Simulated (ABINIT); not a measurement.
# Na3P (P6_3/mmc): RPA correlation energy against the basis, part 2 of 2

How does the RPA correlation energy of Na3P (P6_3/mmc) approach its basis limit?

ABINIT 10.8.3; LDA and many-body steps on it, plane waves.

So far. Step 2 (Empty states on the mesh, 3×3×1 mesh, 653 bands): On this mesh the gap is 0.329 eV. Step 3 (RPA energy: 3×3×1 mesh, 124 bands, screening to 43.5 eV): Local fields lower ε∞ by 11 %. The value itself is an artefact of the mesh, where one narrow direct gap carries too much weight.

### Step 5. RPA energy: 3×3×1 mesh, 398 bands, screening to 108.8 eV

Level of this step: RPA screening on LDA, plane waves, norm-conserving pseudopotentials (ABINIT).

Input file run.abi:

```
acell 3*1.0 Angstrom
rprim 
  4.979999999973 0.000000000006 0.000000000000
  -2.489999999992 4.312806510820 0.000000000000
  0.000000000000 0.000000000000 8.797000000000
ntypat 2
znucl 11 15
natom 8
typat 1 1 1 1 1 1 2 2
xred 
  0.000000000000 0.000000000000 0.250000000000
  0.000000000000 0.000000000000 0.750000000000
  0.333333333333 0.666666666667 0.583000000000
  0.666666666667 0.333333333333 0.083000000000
  0.333333333333 0.666666666667 0.917000000000
  0.666666666667 0.333333333333 0.417000000000
  0.333333333333 0.666666666667 0.250000000000
  0.666666666667 0.333333333333 0.750000000000
pp_dirpath "pseudos"
pseudos "Na.upf, P.upf"
ecut 38
ngkpt 3 3 1
nshiftk 1
shiftk 0 0 0
kptopt 1
chksymbreak 0
istwfk *1
occopt 1
irdwfk 1
optdriver 3
nband 398
ecuteps 4
inclvkb 2
awtr 1
symchi 1
gwcalctyp 1
nfreqre 0
nfreqim 8
gwrpacorr 1
indata_prefix "in"
outdata_prefix "out"
tmpdata_prefix "tmp"
```

Started as:

```
$ OMP_NUM_THREADS=1 mpirun -n 4 abinit run.abi > log
```

Numbers of over 12 decimals in the logs are rounded to 6 here.

Log:

```text
.Version 10.8.3 of ABINIT. v10.8.2 released Aug 2026.

 Symmetries : space group P6_3/m m c (#194); Bravais hP (primitive hexag.)
[... echo of the input left out ...]
== DATASET  1 ==================================================================
-   mpi_nproc: 4, omp_nthreads: 1 (-1 if OMP is not activated)

--- !DatasetInfo
iteration_state: {dtset: 1, }
dimensions: {natom: 8, nkpt: 3, mband: 398, nsppol: 1, nspinor: 1, nspden: 1, mpw: 14295, }
cutoff_energies: {ecut:  38.0, pawecutdg:  -1.0, }
[...]
[... chi0 elements left out ...]
  [... further frequencies ...]

 For q-point:  0.000010 0.000020 0.000030
  dielectric constant = 213.3990
  dielectric constant without local fields = 241.9091

  Average fulfillment of the sum rule on Im[epsilon] for q-point    1 :     61.68  [%]
[... wings left out ...]
  q-point number  2        q = ( 0.333333, 0.000000, 0.000000) [r.l.u.]
--------------------------------------------------------------------------------
[... chi0 elements left out ...]
  [... further frequencies ...]

  Average fulfillment of the sum rule on Im[epsilon] for q-point    2 :     63.52  [%]

 [... 1 further q-points ...]
```

Wall time 7.2 min (4 MPI ranks of Arm Neoverse N1, shared host); peak memory 2.6 GiB; 29 min of CPU time.

This step gave:

| Property | Result |
| --- | --- |
| ε∞ with local fields, on this mesh, along the program's q direction | 213.4 |
| the same without local fields | 241.9 |
| plasma frequency | 21.61 eV |
| plane waves in the screening matrix | 513 |
| RPA correlation energy | -29.68 eV |

### Step 6. RPA energy: 3×3×1 mesh, 595 bands, screening to 144.2 eV

run.abi: that of step 5 with these lines changed.

```diff
@@ -30,4 +30,4 @@
 optdriver 3
-nband 398
-ecuteps 4
+nband 595
+ecuteps 5.3
 inclvkb 2
```

Log:

```text
.Version 10.8.3 of ABINIT. v10.8.2 released Aug 2026.

 Symmetries : space group P6_3/m m c (#194); Bravais hP (primitive hexag.)
[... echo of the input left out ...]
== DATASET  1 ==================================================================
-   mpi_nproc: 4, omp_nthreads: 1 (-1 if OMP is not activated)

--- !DatasetInfo
iteration_state: {dtset: 1, }
dimensions: {natom: 8, nkpt: 3, mband: 595, nsppol: 1, nspinor: 1, nspden: 1, mpw: 14295, }
cutoff_energies: {ecut:  38.0, pawecutdg:  -1.0, }
[...]
[... chi0 elements left out ...]
  [... further frequencies ...]

 For q-point:  0.000010 0.000020 0.000030
  dielectric constant = 213.4154
  dielectric constant without local fields = 241.9122

  Average fulfillment of the sum rule on Im[epsilon] for q-point    1 :     71.94  [%]
[... wings left out ...]
  q-point number  2        q = ( 0.333333, 0.000000, 0.000000) [r.l.u.]
--------------------------------------------------------------------------------
[... chi0 elements left out ...]
  [... further frequencies ...]

  Average fulfillment of the sum rule on Im[epsilon] for q-point    2 :     73.51  [%]

 [... 1 further q-points ...]
```

The job ended after 18 min (4 MPI ranks; peak memory 3.7 GiB).

Numbers from this step:

```yaml
eps_infinity_with_local_fields_on_this_mesh_along_the_program_s_q_direction: 213.4
the_same_without_local_fields: 241.9
plasma_frequency: 21.61 eV
plane_waves_in_the_screening_matrix: 725
rpa_correlation_energy: -35.44 eV
```

### Step 7. RPA energy: 3×3×1 mesh, 231 bands, screening to 136.1 eV, 4 frequencies

run.abi: that of step 6 with these lines changed.

```diff
@@ -30,4 +30,4 @@
 optdriver 3
-nband 595
-ecuteps 5.3
+nband 231
+ecuteps 5
 inclvkb 2
@@ -37,3 +37,3 @@
 nfreqre 0
-nfreqim 8
+nfreqim 4
 gwrpacorr 1
```

Log:

```text
.Version 10.8.3 of ABINIT. v10.8.2 released Aug 2026.

 Symmetries : space group P6_3/m m c (#194); Bravais hP (primitive hexag.)
[... echo of the input left out ...]
== DATASET  1 ==================================================================
-   mpi_nproc: 4, omp_nthreads: 1 (-1 if OMP is not activated)

--- !DatasetInfo
iteration_state: {dtset: 1, }
dimensions: {natom: 8, nkpt: 3, mband: 231, nsppol: 1, nspinor: 1, nspden: 1, mpw: 14295, }
cutoff_energies: {ecut:  38.0, pawecutdg:  -1.0, }
[...]
[... chi0 elements left out ...]
  [... further frequencies ...]

 For q-point:  0.000010 0.000020 0.000030
  dielectric constant = 213.2923
  dielectric constant without local fields = 241.9012

  Average fulfillment of the sum rule on Im[epsilon] for q-point    1 :     46.96  [%]
[... wings left out ...]
  q-point number  2        q = ( 0.333333, 0.000000, 0.000000) [r.l.u.]
--------------------------------------------------------------------------------
[... chi0 elements left out ...]
  [... further frequencies ...]

  Average fulfillment of the sum rule on Im[epsilon] for q-point    2 :     49.02  [%]

 [... 1 further q-points ...]
```

Elapsed: 4.1 min, on 4 MPI ranks; peak memory 2.2 GiB.

This step gave:

- ε∞ with local fields, on this mesh, along the program's q direction: 213.3
- the same without local fields: 241.9
- plasma frequency: 21.61 eV
- plane waves in the screening matrix: 677
- RPA correlation energy: -26.29 eV

### Step 8. The rungs together

Times are wall times on 4 MPI ranks of Arm Neoverse N1, shared host, good to a factor of about two.

| bands | cutoff (eV) | plane waves | frequencies | E_c (eV/atom) | time |
| --- | --- | --- | --- | --- | --- |
| 124 | 43.5 | 135 | 8 | -2.082 | 62 s |
| 231 | 70.7 | 247 | 8 | -2.782 | 2.4 min |
| 398 | 108.8 | 513 | 8 | -3.710 | 7.2 min |
| 595 | 144.2 | 725 | 8 | -4.430 | 18 min |
| 231 | 136.1 | 677 | 4 | -3.287 | 4.1 min |

### Step 9. What came out

```
3×3×1 mesh, 124 bands, screening to 43.5 eV  : -2.082 eV/atom
3×3×1 mesh, 231 bands, screening to 70.7 eV  : -2.782 eV/atom
3×3×1 mesh, 398 bands, screening to 108.8 eV : -3.710 eV/atom
3×3×1 mesh, 595 bands, screening to 144.2 eV : -4.430 eV/atom
limit by the two highest rungs               : -5.80 eV/atom
```

In words: Rows off the diagonal of bands and cutoff are checks and stay out of the ladder. The energy is still falling: −0.720 eV/atom over the last rung. A line in cutoff^(−3/2) puts the limit near -5.80 eV/atom, 31 % beyond the top rung; the pair below gives -4.73, so the estimate is rough. The value holds the valence electrons of these pseudopotentials alone, on one mesh; differences between structures converge far faster than the total.

[Paths, hosts, dates, memory and timing lines, banners, echoed tables and standing remarks are left out of the program output.]

[Logs are printed without paths, hosts, clocks, repeated set-up lines and the standing remarks that a program may print on its own settings, such as how far it seeks lower states.]

[Runs of the session that timed out or met a known fault of the program may be left out.]

[Hosts, paths, dates, database ids (printed as entryN), source tags and the programs' standing remarks are cut or masked in the printed files.]

[G0W0 gaps are taken among the corrected bands and points alone; a level outside them can change the order at an edge.]

[Where the unnamed code stands beside ABINIT at settings called matched, ABINIT's density can come from a denser mesh and the files from another edition; pairs whose starting gaps differed by over 0.03 eV were left out, so agreement reads better than it is.]
